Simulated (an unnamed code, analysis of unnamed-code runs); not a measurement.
# Li2ZnCl4 (Fd-3m): Li_i (4-fold void), q = 0, part 2 of 2

How does the lattice of Li2ZnCl4 (Fd-3m) respond to Li_i (4-fold void) at charge 0, and which states lie at the filling edge? The model is a cell of 56 host atoms with 1 Li put in.

unnamed code; plane-wave PAW DFT, PBEsol; relaxation and single points of a defect supercell.

So far: Starting point; Geometry, PBEsol.

## 3. Levels and charges at this geometry

Level of this step: plane-wave PAW DFT, PBEsol; single point of a neutral defect supercell on the structure relaxed with PBEsol; PAW set soft_1 (unnamed code).

This run also reports how far each state near the gap is spread, and the spin density at the nuclei.

Contents of q0_M1.point/input.yaml:

```yaml
crystal:
  checkpoint: "../q0_M1.relax_smeared.run"
  host: checkpoint
basis:
  ecutwfc: 420
  xc_grid: 2
hamiltonian:
  xc: pbesol
  pseudopotentials: { kind: paw, paw: { folder: soft_1 }, xc_functional: pbe }
kpoints:
  mp_grid: { grid: [1, 1, 1] }
magnetization:
  spin_polarized: true
  initial_magnetization: 1
  spin_locking: { lock_magnetization: hard }
scf:
  occupations: { method: fermi_dirac, width: 0.01 }
  max_iter: 60
output:
  forces: true
  eigenvalues: true
  charged_corrections:
    epsilon: 3.24
    static_epsilon: 8.04
    defect_position: [0.125, 0.408707, 0.341293]
  eigenstates: { localisation: true }
  populations: true
  efg: {}
checkpoint:
  read: "../q0_M1.relax_smeared.run"
  write: "../q0_M1.point.run"
  compress: false
  write_wavefunctions: false
  write_every: 100000
```

The run is started by

```sh
dft run input.yaml --threads 4 --pin off --max-ram 7536MiB --backend cpu --events-out ev --progress --plain --runs-dir out
```

Numbers of over 12 decimals in the logs are rounded to 6 here.

The program printed:

```text
[...]
crystal.checkpoint: the structure is that of <dir>, a `relax` run, at its step 15: its result, under pbesol at a charge of 0 e; 57 atoms read, 0 with a starting moment; crystal.structure_sha256 for this input is
[...]
Crystal: 57 atoms, lattice volume = 1071.315 Å³
Basis set: ecut = 420 eV, 20863 PW (Γ), exchange–correlation on 144×144×144 points (8 copies of the dense FFT grid, shifted against one another)
Bands: 243, of which v1, the nominal top of the filled ones, is band 186 counted from 1 (185 counted from 0)
Symmetry: 1 space group operations
[...]
k-points: 1
[...]
Starting moments: Σ|m| = 1 μB on 57 of 57 sites; this step starts from the density that it was given
[...]
SCF iter   1: F=—  HF=-63729.068077 eV  |F-HF|=—  |Δ(HF+E_count)|=         —  Δρ=2.92e-7 (↑2.83e-7 ↓2.92e-7)  dr2=6.37e-9  dr2_m=3.00e-11  M=1.000 μB ∫|m|=1.074 μB  β_m=0.30  ethr=5.46e-12  ⟨swp⟩=3.5  Hψ=1179  notcnv=0
[...]
SCF iter   2: F=-63729.068077 eV  HF=-63729.068077 eV  |F-HF|=1.02e-10  |Δ(HF+E_count)|=  4.22e-10  Δρ=2.31e-7 (↑2.23e-7 ↓2.31e-7)  dr2=4.14e-9  dr2_m=1.91e-11  M=1.000 μB ∫|m|=1.074 μB  ethr=1.72e-12  ⟨swp⟩=2.0  Hψ=706  notcnv=0
SCF 1 converged in 2 iterations: F = -63729.068077 eV  dr2 = 4.14e-9
[...]
SCF converged after 2 iterations
Magnetization: 1.0000 μB (186.0000 up, 185.0000 down)
Absolute magnetization: 1.0867 μB (∫|ρ↑−ρ↓|, with the PAW one-centre terms)
[...]
Per-site moments (μB) at R_I (Å): [(0.00361652, 1.012750), (0.00191776, 1.003809), (0.00361598, 1.012785), [... 54 left out ...]
Free energy (F): -63729.068077 eV
[...]
Internal energy: -63729.068076 eV  (E = F + TS)
E sigma→0 (E₀):  -63729.068076 eV
Entropy (-TS):   -0.000001 eV (-0.000 meV/atom)
Fermi energy:    6.269575 (↑ 6.324382, ↓ 4.296890) eV
[...]
--- Forces (eV/Å), atoms counted from 1 ---
  atom   1  Li    -0.00028343     0.00034958    -0.00034045
  atom   2  Li     0.00031937    -0.00008561    -0.00040979
  [... 7 atoms left out ...]
  atom  10  Li    -0.00051476    -0.00020830     0.00050109
  [... 7 atoms left out ...]
  atom  18  Zn    -0.00143480     0.00204512     0.00225158
  [... 2 atoms left out ...]
  atom  21  Zn    -0.00030580     0.00107920    -0.00017617
  [... 9 atoms left out ...]
  atom  31  Cl     0.00009274     0.00080773     0.00044814
  [... 1 atom left out ...]
  atom  33  Cl    -0.00083220    -0.00232094    -0.00217678
  [... 7 atoms left out ...]
  atom  41  Cl    -0.00080700     0.00026866    -0.00033523
  [... 4 atoms left out ...]
  atom  46  Cl    -0.00148786    -0.00004985     0.00076687
  [... 2 atoms left out ...]
  atom  49  Cl     0.00239179    -0.00274399     0.00156562
  [... 3 atoms left out ...]
  atom  53  Cl     0.00167177     0.00090039    -0.00177932
  [... 3 atoms left out ...]
  atom  57  Li    -0.00055684     0.00050169     0.00051195
  max |Σ_I F_I| component: 1.04e-5 eV/Å
--- PAW observables at the nuclei: V_zz in 10²¹ V/m², potentials from the cell's mean, atoms counted from 1 ---
  [... 18 lines on atoms farther from the defect left out ...]
  atom  10  Li V_zz =    +0.044438   η = 0.6501   by run symmetry: allowed
            electrostatic potential = -165.794142 V   contact ρ = 92.878721 e/Å³   contact ρ_s (e/Å³): all electrons +0.029407, valence +0.028859
  [... 14 lines on atoms farther from the defect left out ...]
  atom  18  Zn V_zz =    -4.752686   η = 0.0017   by run symmetry: allowed
[...]
atom  21  Zn V_zz =    -4.217506   η = 0.0016   by run symmetry: allowed
[...]
atom  31  Cl V_zz =   +10.090546   η = 0.3372   by run symmetry: allowed
[...]
atom  33  Cl V_zz =   +11.831978   η = 0.3234   by run symmetry: allowed
[...]
atom  41  Cl V_zz =   +10.084988   η = 0.3377   by run symmetry: allowed
[...]
atom  46  Cl V_zz =   +10.087950   η = 0.3374   by run symmetry: allowed
[...]
atom  49  Cl V_zz =   +11.831984   η = 0.3228   by run symmetry: allowed
[...]
atom  53  Cl V_zz =   +11.834024   η = 0.3234   by run symmetry: allowed
[...]
atom  57  Li V_zz =    +0.106663   η = 0.0002   by run symmetry: allowed
[...]
--- Band table (eV) ---
[...]
--- Löwdin populations: 57 sites ---
  site symbol       q [e]    m [muB]
     0     Li      2.3552     0.0104
     1     Li      2.3567     0.0071
  [... 7 atoms left out ...]
     9     Li      2.3552     0.0104
  [... 7 atoms left out ...]
    17     Zn     10.8364     0.2328
  [... 2 atoms left out ...]
    20     Zn     10.6216     0.0080
  [... 9 atoms left out ...]
    30     Cl      7.5939     0.0232
  [... 1 atom left out ...]
    32     Cl      7.5862     0.0025
  [... 7 atoms left out ...]
    40     Cl      7.5940     0.0231
  [... 4 atoms left out ...]
    45     Cl      7.5939     0.0232
  [... 2 atoms left out ...]
    48     Cl      7.5862     0.0025
  [... 3 atoms left out ...]
    52     Cl      7.5862     0.0025
  [... 3 atoms left out ...]
    56     Li      2.3648     0.0068
  spilling = 0.006894 (of n_electrons = 371.000000)
```

Wall time 14 s (4 threads of Arm Neoverse V2, shared host); peak memory 1.6 GiB; 52 s of CPU time.

States next to the filling edge at the first k-point, on the run's own zero (eigenstates.tsv). The participation number counts the atoms that a state is spread over, of 57; bands count from 0.

```
spin  band  energy (eV)  occupation  participation  largest share on  share
down   179        2.036        1.00           24.5              Cl44   0.06
down   180        2.088        1.00           11.7              Cl32   0.19
down   181        2.088        1.00           11.7              Cl44   0.16
down   182        2.219        1.00           36.9              Cl37   0.04
down   183        2.219        1.00           36.9              Cl38   0.04
down   184        2.251        1.00           32.8              Cl48   0.05
down   185        6.342        0.00           28.0              Zn18   0.12
down   186        6.498        0.00           30.5              Zn21   0.08
down   187        7.736        0.00           10.4              Zn18   0.25
down   188        7.982        0.00            8.6              Zn21   0.29
down   189        8.168        0.00           13.6              Zn24   0.21
  up   180        2.082        1.00           11.7              Cl32   0.18
  up   181        2.082        1.00           11.7              Cl44   0.15
  up   182        2.212        1.00           36.9              Cl37   0.04
  up   183        2.212        1.00           36.9              Cl38   0.04
  up   184        2.243        1.00           32.8              Cl48   0.05
  up   185        6.197        1.00           17.0              Zn18   0.18
  up   186        6.452        0.00           21.9              Zn21   0.11
  up   187        7.585        0.00           11.1              Zn18   0.24
  up   188        7.965        0.00            8.4              Zn21   0.29
  up   189        8.107        0.00            9.9              Zn19   0.26
  up   190        8.108        0.00            9.9              Zn20   0.22
```

Under PBEsol at the zone centre alone, the highest filled state is spin up, spread over 17 of 57 atoms, and the lowest empty one, 0.15 eV above it, is spin down, spread over 28 of 57 atoms.

Löwdin populations of the atoms near the centre, and their excess over far atoms of the same element, which can also hold differences between inequivalent host sites (the log counts sites from 0):

```
atom  distance from the centre (Å)  electrons  excess
Li57                          0.49      2.365   0.009
Cl49                          2.21      7.586  -0.013
Cl46                          2.22      7.594  -0.005
Cl33                          2.56      7.586  -0.013
Cl31                          2.59      7.594  -0.005
Zn21                          2.63     10.622  -0.019
Zn18                          2.66     10.836   0.196
Cl53                          2.88      7.586  -0.013
```

The largest moments in the atoms' spheres: Zn18 0.08, Zn19 0.03, Zn20 0.03, Zn17 0.03, Cl40 0.02, Cl31 0.02 μB.

Isotropic hyperfine couplings from the contact spin densities (Fermi contact term with core polarisation, no dipolar part), the largest:

```
atom  isotope  distance from the centre (Å)  contact spin density (e/Å³)  A (MHz)
Zn18     67Zn                          2.66                         17.0    704.5
Zn19     67Zn                          5.87                         6.51    270.4
Zn17     67Zn                          5.57                         6.51    270.3
Zn20     67Zn                          5.24                         6.51    270.2
Cl40     35Cl                          4.87                         1.61    104.3
Cl31     35Cl                          2.59                         1.46     94.8
Cl46     35Cl                          2.22                         1.46     94.8
Cl41     35Cl                          2.91                         1.46     94.7
Cl37     35Cl                          4.75                        0.920     59.8
Cl39     35Cl                          4.38                        0.920     59.8
```

## 4. What came out

| Property | Result |
| --- | --- |
| charge | 0 |
| total moment | 1.00 μB, locked in the input |
| energy gained in the first finished relaxation of this state as set up | 1.20 eV, from the start as set up |
| largest displacement from the places given at the start | 0.48 Å |
| neighbours of Li57 | Cl 2.52, Cl 2.52, Cl 2.52, Cl 2.54, Cl 2.54, Cl 2.54, Zn 2.58 Å |
| highest filled state at the first k-point | spin up, spread over 17 of 57 atoms |
| lowest empty state at the first k-point | 0.15 eV above it, spin down, spread over 28 of 57 atoms |

What this shows: At charge 0 the cell relaxes by 1.20 eV from its start (a figure that depends in part on that start) in its first finished relaxation; after the last one (PBEsol) atoms stand up to 0.48 Å from the places given at the start; at the first k-point the highest filled state is spread over 17 of 57 atoms and the lowest empty one lies 0.15 eV above it. The energy fell by 1.203 eV from the randomly displaced start; against the sites as typed, Li57 ends farthest off, by 0.48 Å, once the mean shift is taken out. Under PBEsol the spin or a carrier reads as spread out; as far as it is, those hyperfine couplings shrink as the cell grows and aren't those of a centre alone. Limits: sampling at the zone centre alone can move energies of charged and open-shell states by tenths of an eV or more in cells of this size; PBEsol makes the gap too small and tends to spread out bound carriers.

[Logs are printed without paths, hosts, clocks, repeated set-up lines and the standing remarks that a program may print on its own settings, such as how far it seeks lower states.]

[Hosts, paths, dates, database ids (printed as entryN), source tags and the programs' standing remarks are cut or masked in the printed files.]

[A defect's name tells the site on which it was built; relaxed atoms can leave that site.]

[For some hosts the program warned that the k-mesh of the response run may be too coarse for force constants and the static dielectric constant; such warnings are not shown here.]
